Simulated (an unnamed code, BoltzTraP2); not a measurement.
# Strain and the band edges of BaO2

Wanted: volume and shear deformation potentials of BaO2, with elastic constants from the same runs. The cell was relaxed beforehand at this level; its volume lies 5.5 % under that of the starting entry.

Method: DFT LDA, scalar-relativistic, plane waves, PAW, in the unnamed code.

### Step 1. The structure

It takes space group I4/mmm (No. 139, tetragonal). Conventional cell: a = 3.734 Å, b = 3.734 Å, c = 6.641 Å, α = 90.00°, β = 90.00°, γ = 90.00°. Nearest to Ba lie 10 O at 2.59 to 2.74 Å. O has 1 O at 1.45 Å and 5 Ba at 2.59 to 2.74 Å nearest. Farther neighbours and most contacts between anions are not listed.

### Step 2. Tighter thresholds

The runs that follow take small differences, which need a base closer to rest than an ordinary relaxation gives.

input.yaml

```yaml
crystal:
  lattice:
    - [-1.8669933818, 1.8669933818, 3.3202988003]
    - [1.8669933818, -1.8669933818, 3.3202988003]
    - [1.8669933818, 1.8669933818, -3.3202988003]
  atoms:
    - { symbol: Ba, position: [0.0, 0.0, 0.0] }
    - { symbol: O, position: [0.3907567404, 0.3907567404, 0.0] }
    - { symbol: O, position: [0.6092432596, 0.6092432596, 0.0] }
kpoints:
  mp_grid: { grid: [10, 10, 10] }
hamiltonian:
  xc: lda
scf:
  occupations: { method: fixed }
output:
  forces: true
  stress: true
  eigenvalues: true
relax:
  adjacent_minimum: "off"
  f_tol: 0.001
  max_steps: 60
  cell: { stress_tol: 0.01 }
```

The run is started by

```
> dft run input.yaml --threads 2 --pin off --max-ram 5120MiB --backend cpu --events-out ev --progress --plain --runs-dir out
```

Numbers of over 12 decimals in the logs are rounded to 6 here.

The log of the run:

```text
Engine: dft, aarch64-unknown-linux-gnu
Pseudopotentials: kind: paw
Pseudopotential: Ba, paw, valence charge 10, recommended cutoff 420 eV (normal), Ba.paw
Pseudopotential: O, paw, valence charge 6, recommended cutoff 420 eV (normal), O.paw
Functional definition: SPW92
  exchange = slater_x
  correlation = pw_c
Crystal: 3 atoms, lattice volume = 46.294 Å³
Basis set: ecut = 420 eV, 887 PW (Γ)
[...]
F+E_penalty+E_count = -6891.05053545 eV   max|allowed force component| = 1.588e-5 eV/Å   (the final SCF, on the basis selected at the relaxed cell)
  cell:  # Å, volume = 46.2849 Å³
    - [-1.866887, 1.866887, 3.320040]
    - [1.866887, -1.866887, 3.320040]
    - [1.866887, 1.866887, -3.320040]
  atoms:
    - { symbol: Ba, position: [0, 0, 0] }
    - { symbol: O, position: [0.390754, 0.390754, 0] }
    - { symbol: O, position: [0.609246, 0.609246, 0] }
[key lines of the parts left out:]
SCF converged after 6 iterations
Free energy (F): -6891.050535 eV
Fermi energy:    9.153546 eV
P = ⅓ Tr σ = 0.0005 GPa (0.005 kbar)
```

Wall time 19 s (2 threads of Arm Neoverse V2, shared host); peak memory 0.36 GiB; 37 s of CPU time.

Little changed from the start: no atom moved by 0.005 Å and no cell edge by 0.1 %.

Numbers from this step:

- free energy: -6891.0505 eV
- pressure: 4.83e-4 GPa
- energy per atom: -2297.0168 eV
- volume per atom: 15.43 Å³
- VBM k: -0.5, -0.5, -0.5
- CBM k: -0.5, -0.5, -0.5
- gap on the ground-state mesh: 1.933 eV
- direct gap on the ground-state mesh: 1.933 eV

### Step 3. Curvature at the band edges

Central differences along 13 directions give the curvature at each extremum. Two step lengths are used, which the caption names.

input.yaml

```yaml
crystal:
  lattice:
    - [-1.8668872952, 1.8668872952, 3.3200396429]
    - [1.8668872952, -1.8668872952, 3.3200396429]
    - [1.8668872952, 1.8668872952, -3.3200396429]
  atoms:
    - { symbol: Ba, position: [0.0, 0.0, 0.0] }
    - { symbol: O, position: [0.3907543551, 0.3907543551, 0.0] }
    - { symbol: O, position: [0.6092456449, 0.6092456449, 0.0] }
kpoints:
  mp_grid: { grid: [10, 10, 10] }
hamiltonian:
  xc: lda
scf:
  occupations: { method: gaussian, width: 0.01 }
  n_extra_bands: 9
output:
  eigenvalues: true
  eigenstates:
    kpoints:
      - [-0.5, -0.5, -0.5]
      - [-0.502376995, -0.497623005, -0.497623005]
      - [-0.497623005, -0.502376995, -0.497623005]
      - [-0.495772794, -0.495772794, -0.504227206]
      - [-0.5, -0.5, -0.496638422]
      - [-0.503361578, -0.496638422, -0.5]
      - [-0.498691703, -0.495330125, -0.501308297]
      - [-0.504669875, -0.501308297, -0.495330125]
      [... 98 more points cut here ...]
checkpoint:
  read: start.run
  write: ck
  compress: false
  write_wavefunctions: false
  write_every: 100000
```

The log of the run:

```text
[...]
Crystal: 3 atoms, lattice volume = 46.285 Å³
Basis set: ecut = 420 eV, 887 PW (Γ)
Bands: 20, of which v1, the nominal top of the filled ones, is band 11 counted from 1 (10 counted from 0)
Symmetry: 16 space group operations
[...]
k-points: 102 of 1000
[...]
--- Band table (eV; the first three rows and the last of 102) ---
  k-point 0: bands = [... 7 lower, 5.4124, 5.4124, 7.8463, 7.8463, 12.3721, 13.9354, 14.6295, 16.4368, ... 5 higher]
  k-point 1: bands = [... 7 lower, 4.9024, 5.4434, 7.7056, 8.0748, 12.8434, 14.5000, 14.5965, 16.1885, ... 5 higher]
  k-point 2: bands = [... 7 lower, 4.2783, 5.5467, 7.3645, 8.5771, 14.1323, 14.5114, 15.3924, 15.9276, ... 5 higher]
  k-point 101: bands = [... 7 lower, 5.5192, 5.5192, 9.1535, 9.1535, 11.0867, 13.8152, 15.3504, 17.3486, ... 5 higher]
[key lines of the parts left out:]
SCF converged after 7 iterations
Free energy (F): -6891.050535 eV
Fermi energy:    10.120128 eV
```

Run time: 3.6 s. Hardware: 2 threads; peak memory 0.35 GiB.

Numbers from this step:

```yaml
gap: 1.933 eV
least_direct_gap_at_the_extrema: 1.933 eV
```

Principal masses from central differences at 0.008 and 0.03 1/Å; none where several bands meet, where no mass tensor could be fitted or where the gap at the point is too small for a parabola. Band extrema:

```
      band  point    k1    k2    k3  valleys in the zone  degeneracy  E - E_VBM (eV)  direct gap there (eV)  m1 (m_e)  m2 (m_e)  m3 (m_e)  DOS mass of one valley (m_e)  conductivity mass (m_e)  non-parabolicity (1/eV)
conduction      M  -0.5  -0.5  -0.5                    1           1           1.933                  1.933     0.418     0.418       1.5                         0.641                    0.551                        -
   valence      M  -0.5  -0.5  -0.5                    1           2               0                  1.933         -         -         -                             -                        -                        -
```

The refined gap is 1.933 eV, within a few meV of the value on the ground-state mesh. Spin–orbit coupling is left out, and with these heavy atoms it can move the edges and change the masses.

### Step 4. Strained cell: uniform, +0.5 %

Uniform scaling of the cell gives the volume potentials and the stiffness against it.

The cell differs from the one that the last finished run ended in (a 4.242 → 4.263 Å, b 4.242 → 4.263 Å, c 4.242 → 4.263 Å).

input.yaml

```yaml
crystal:
  lattice:
    - [-1.8762217316, 1.8762217316, 3.3366398411]
    - [1.8762217316, -1.8762217316, 3.3366398411]
    - [1.8762217316, 1.8762217316, -3.3366398411]
  atoms:
    - { symbol: Ba, position: [0.0, 0.0, 0.0] }
    - { symbol: O, position: [0.3907543551, 0.3907543551, 0.0] }
    - { symbol: O, position: [0.6092456449, 0.6092456449, 0.0] }
kpoints:
  mp_grid: { grid: [8, 8, 8] }
hamiltonian:
  xc: lda
scf:
  occupations: { method: gaussian, width: 0.01 }
  n_extra_bands: 7
output:
  forces: true
  stress: true
  eigenvalues: true
  eigenstates: { kpoints: [[0.5, 0.5, 0.5], [0.5, 0.5, 0.5]] }
  write_potential: true
  volumetric_format: npy
relax:
  adjacent_minimum: "off"
  f_tol: 0.002
  max_steps: 30
```

The log of the run:

```text
[...]
k-point 58: bands = [... 7 lower, 5.3233, 5.3233, 8.9809, 8.9809, 10.9171, 13.5955, 15.0535, 17.0793, ... 3 higher]
--- Relaxed structure (4 steps of the walk, 4 accepted, 0 SCFs on fresh bases) ---
  F+E_penalty+E_count = -6891.04751753 eV   max|allowed force component| = 6.861e-4 eV/Å
  atoms:
    - { symbol: Ba, position: [0, 0, 0] }
    - { symbol: O, position: [0.391171, 0.391171, 0] }
    - { symbol: O, position: [0.608829, 0.608829, 0] }
[key lines of the parts left out:]
SCF converged after 6 iterations
Free energy (F): -6891.047518 eV
Fermi energy:    9.948989 eV
P = ⅓ Tr σ = -1.3116 GPa (-13.116 kbar)
```

Elapsed: 4.8 s, on 2 threads; peak memory 0.34 GiB; 9.1 s of CPU time.

Hardly anything moved in the relaxation; the energy changed by under 0.2 meV an atom.

From the run's Fermi level; bands 1 to 11 are filled. Levels at the listed points:

| k1 | k2 | k3 | band 9 (eV) | band 10 (eV) | band 11 (eV) | band 12 (eV) | band 13 (eV) | band 14 (eV) |
| --- | --- | --- | --- | --- | --- | --- | --- | --- |
| 0.5 | 0.5 | 0.5 | -4.626 | -0.9681 | -0.9681 | 0.9681 | 3.647 | 5.104 |
| 0.5 | 0.5 | 0.5 | -4.626 | -0.9681 | -0.9681 | 0.9681 | 3.647 | 5.104 |

The pressure is -1.31 GPa.

### Step 5. Strained cell: uniform, -0.5 %

The same strain reversed: the difference of the two runs gives the linear term.

The cell differs from the one that the last finished run ended in (a 4.263 → 4.221 Å, b 4.263 → 4.221 Å, c 4.263 → 4.221 Å).

Changes to input.yaml since step 4:

```diff
@@ -2,5 +2,5 @@
   lattice:
-    - [-1.8762217316, 1.8762217316, 3.3366398411]
-    - [1.8762217316, -1.8762217316, 3.3366398411]
-    - [1.8762217316, 1.8762217316, -3.3366398411]
+    - [-1.8575528587, 1.8575528587, 3.3034394447]
+    - [1.8575528587, -1.8575528587, 3.3034394447]
+    - [1.8575528587, 1.8575528587, -3.3034394447]
   atoms:
```

The log of the run:

```text
[...]
Crystal: 3 atoms, lattice volume = 45.594 Å³
Basis set: ecut = 420 eV, 871 PW (Γ)
Bands: 18, of which v1, the nominal top of the filled ones, is band 11 counted from 1 (10 counted from 0)
Symmetry: 16 space group operations
[...]
k-points: 59 of 512
[...]
k-point 58: bands = [... 7 lower, 5.7209, 5.7209, 9.3309, 9.3309, 11.2592, 14.0398, 15.6538, 17.6239, ... 3 higher]
--- Relaxed structure (4 steps of the walk, 4 accepted, 0 SCFs on fresh bases) ---
  F+E_penalty+E_count = -6891.04745290 eV   max|allowed force component| = 7.049e-4 eV/Å
  atoms:
    - { symbol: Ba, position: [0, 0, 0] }
    - { symbol: O, position: [0.390342, 0.390342, 0] }
    - { symbol: O, position: [0.609658, 0.609658, 0] }
[key lines of the parts left out:]
SCF converged after 6 iterations
Free energy (F): -6891.047453 eV
Fermi energy:    10.295034 eV
P = ⅓ Tr σ = 1.4186 GPa (14.186 kbar)
```

It took 4.8 s on 2 threads; peak memory 0.34 GiB; 9.1 s of CPU time.

Hardly anything moved in the relaxation; the energy changed by under 0.2 meV an atom.

From the run's Fermi level; bands 1 to 11 are filled. Levels at the listed points:

| k1 | k2 | k3 | band 9 (eV) | band 10 (eV) | band 11 (eV) | band 12 (eV) | band 13 (eV) | band 14 (eV) |
| --- | --- | --- | --- | --- | --- | --- | --- | --- |
| 0.5 | 0.5 | 0.5 | -4.574 | -0.9642 | -0.9642 | 0.9641 | 3.745 | 5.359 |
| 0.5 | 0.5 | 0.5 | -4.574 | -0.9642 | -0.9642 | 0.9641 | 3.745 | 5.359 |

The pressure is 1.42 GPa.

### Step 6. Strained cell: along x, +0.5 %

A stretch along x gives the potentials and stresses for that axis.

Changes to input.yaml since step 5:

```diff
@@ -2,5 +2,5 @@
   lattice:
-    - [-1.8575528587, 1.8575528587, 3.3034394447]
-    - [1.8575528587, -1.8575528587, 3.3034394447]
-    - [1.8575528587, 1.8575528587, -3.3034394447]
+    - [-1.8762217316, 1.8668872952, 3.3200396429]
+    - [1.8762217316, -1.8668872952, 3.3200396429]
+    - [1.8762217316, 1.8668872952, -3.3200396429]
   atoms:
```

The log of the run:

```text
[...]
Crystal: 3 atoms, lattice volume = 46.516 Å³
Basis set: ecut = 420 eV, 895 PW (Γ)
Bands: 18, of which v1, the nominal top of the filled ones, is band 11 counted from 1 (10 counted from 0)
Symmetry: 8 space group operations
[...]
k-points: 95 of 512
[...]
k-point 94: bands = [... 7 lower, 5.4464, 5.4516, 9.0973, 9.1077, 11.0284, 13.7651, 15.2480, 17.2447, ... 3 higher]
--- Relaxed structure (2 steps of the walk, 2 accepted, 0 SCFs on fresh bases) ---
  F+E_penalty+E_count = -6891.04998823 eV   max|allowed force component| = 1.943e-3 eV/Å
  atoms:
    - { symbol: Ba, position: [0.0, 0.0, 0.0] }
    - { symbol: O, position: [0.390749, 0.390749, 0.0] }
    - { symbol: O, position: [0.609251, 0.609251, 0.0] }
[key lines of the parts left out:]
SCF converged after 6 iterations
Free energy (F): -6891.049988 eV
Fermi energy:    10.068049 eV
P = ⅓ Tr σ = -0.4486 GPa (-4.486 kbar)
```

It took 4.3 s on 2 threads; peak memory 0.36 GiB; 8.2 s of CPU time.

No atom moved by 0.005 Å in the relaxation.

From the run's Fermi level; bands 1 to 11 are filled. Levels at the listed points:

| k1 | k2 | k3 | band 9 (eV) | band 10 (eV) | band 11 (eV) | band 12 (eV) | band 13 (eV) | band 14 (eV) |
| --- | --- | --- | --- | --- | --- | --- | --- | --- |
| 0.5 | 0.5 | 0.5 | -4.617 | -0.9707 | -0.9603 | 0.9603 | 3.697 | 5.18 |
| 0.5 | 0.5 | 0.5 | -4.617 | -0.9707 | -0.9603 | 0.9603 | 3.697 | 5.18 |

### Step 7. Strained cell: along x, -0.5 %

The same strain reversed: the difference of the two runs gives the linear term.

Changes to input.yaml since step 6:

```diff
@@ -2,5 +2,5 @@
   lattice:
-    - [-1.8762217316, 1.8668872952, 3.3200396429]
-    - [1.8762217316, -1.8668872952, 3.3200396429]
-    - [1.8762217316, 1.8668872952, -3.3200396429]
+    - [-1.8575528587, 1.8668872952, 3.3200396429]
+    - [1.8575528587, -1.8668872952, 3.3200396429]
+    - [1.8575528587, 1.8668872952, -3.3200396429]
   atoms:
```

The log of the run:

```text
[...]
Crystal: 3 atoms, lattice volume = 46.053 Å³
Basis set: ecut = 420 eV, 887 PW (Γ)
Bands: 18, of which v1, the nominal top of the filled ones, is band 11 counted from 1 (10 counted from 0)
Symmetry: 8 space group operations
[...]
k-points: 95 of 512
[...]
k-point 94: bands = [... 7 lower, 5.5879, 5.5936, 9.1997, 9.2111, 11.1455, 13.8658, 15.4541, 17.4535, ... 3 higher]
--- Relaxed structure (2 steps of the walk, 2 accepted, 0 SCFs on fresh bases) ---
  F+E_penalty+E_count = -6891.05006319 eV   max|allowed force component| = 1.875e-3 eV/Å
  atoms:
    - { symbol: Ba, position: [0, 0, 0] }
    - { symbol: O, position: [0.390760, 0.390760, 0] }
    - { symbol: O, position: [0.609240, 0.609240, 0] }
[key lines of the parts left out:]
SCF converged after 6 iterations
Free energy (F): -6891.050063 eV
Fermi energy:    10.178295 eV
P = ⅓ Tr σ = 0.4643 GPa (4.643 kbar)
```

The job ended after 4.3 s (2 threads; peak memory 0.36 GiB).

No atom moved by 0.005 Å in the relaxation.

From the run's Fermi level; bands 1 to 11 are filled. Levels at the listed points:

| k1 | k2 | k3 | band 9 (eV) | band 10 (eV) | band 11 (eV) | band 12 (eV) | band 13 (eV) | band 14 (eV) |
| --- | --- | --- | --- | --- | --- | --- | --- | --- |
| 0.5 | 0.5 | 0.5 | -4.585 | -0.9785 | -0.9672 | 0.9672 | 3.688 | 5.276 |
| 0.5 | 0.5 | 0.5 | -4.585 | -0.9785 | -0.9672 | 0.9672 | 3.688 | 5.276 |

### Step 8. Strained cell: along z, +0.5 %

A stretch along z gives the potentials and stresses for that axis.

Changes to input.yaml since step 7:

```diff
@@ -2,5 +2,5 @@
   lattice:
-    - [-1.8575528587, 1.8668872952, 3.3200396429]
-    - [1.8575528587, -1.8668872952, 3.3200396429]
-    - [1.8575528587, 1.8668872952, -3.3200396429]
+    - [-1.8668872952, 1.8668872952, 3.3366398411]
+    - [1.8668872952, -1.8668872952, 3.3366398411]
+    - [1.8668872952, 1.8668872952, -3.3366398411]
   atoms:
```

The log of the run:

```text
[...]
Crystal: 3 atoms, lattice volume = 46.516 Å³
Basis set: ecut = 420 eV, 895 PW (Γ)
Bands: 18, of which v1, the nominal top of the filled ones, is band 11 counted from 1 (10 counted from 0)
Symmetry: 16 space group operations
[...]
k-points: 59 of 512
[...]
k-point 58: bands = [... 7 lower, 5.4618, 5.4618, 9.0825, 9.0825, 11.0329, 13.6976, 15.2570, 17.2856, ... 3 higher]
--- Relaxed structure (4 steps of the walk, 4 accepted, 0 SCFs on fresh bases) ---
  F+E_penalty+E_count = -6891.04982189 eV   max|allowed force component| = 7.943e-4 eV/Å
  atoms:
    - { symbol: Ba, position: [0.0, 0, 0] }
    - { symbol: O, position: [0.391193, 0.391193, 0] }
    - { symbol: O, position: [0.608807, 0.608807, 0] }
[key lines of the parts left out:]
SCF converged after 6 iterations
Free energy (F): -6891.049822 eV
Fermi energy:    10.057695 eV
P = ⅓ Tr σ = -0.4300 GPa (-4.300 kbar)
```

Elapsed: 4.8 s, on 2 threads; peak memory 0.34 GiB.

From the run's Fermi level; bands 1 to 11 are filled. Levels at the listed points:

```csv
k1,k2,k3,band 9 (eV),band 10 (eV),band 11 (eV),band 12 (eV),band 13 (eV),band 14 (eV)
0.5,0.5,0.5,-4.596,-0.9752,-0.9752,0.9752,3.64,5.199
0.5,0.5,0.5,-4.596,-0.9752,-0.9752,0.9752,3.64,5.199
```

(Continued in part 2 of 2.)

[Launcher and loader lines and one remark on files are left out of these logs.]

[Logs are printed without paths, hosts, clocks, repeated set-up lines and the standing remarks that a program may print on its own settings, such as how far it seeks lower states.]

[Hosts, paths, dates, database ids (printed as entryN), source tags and the programs' standing remarks are cut or masked in the printed files.]
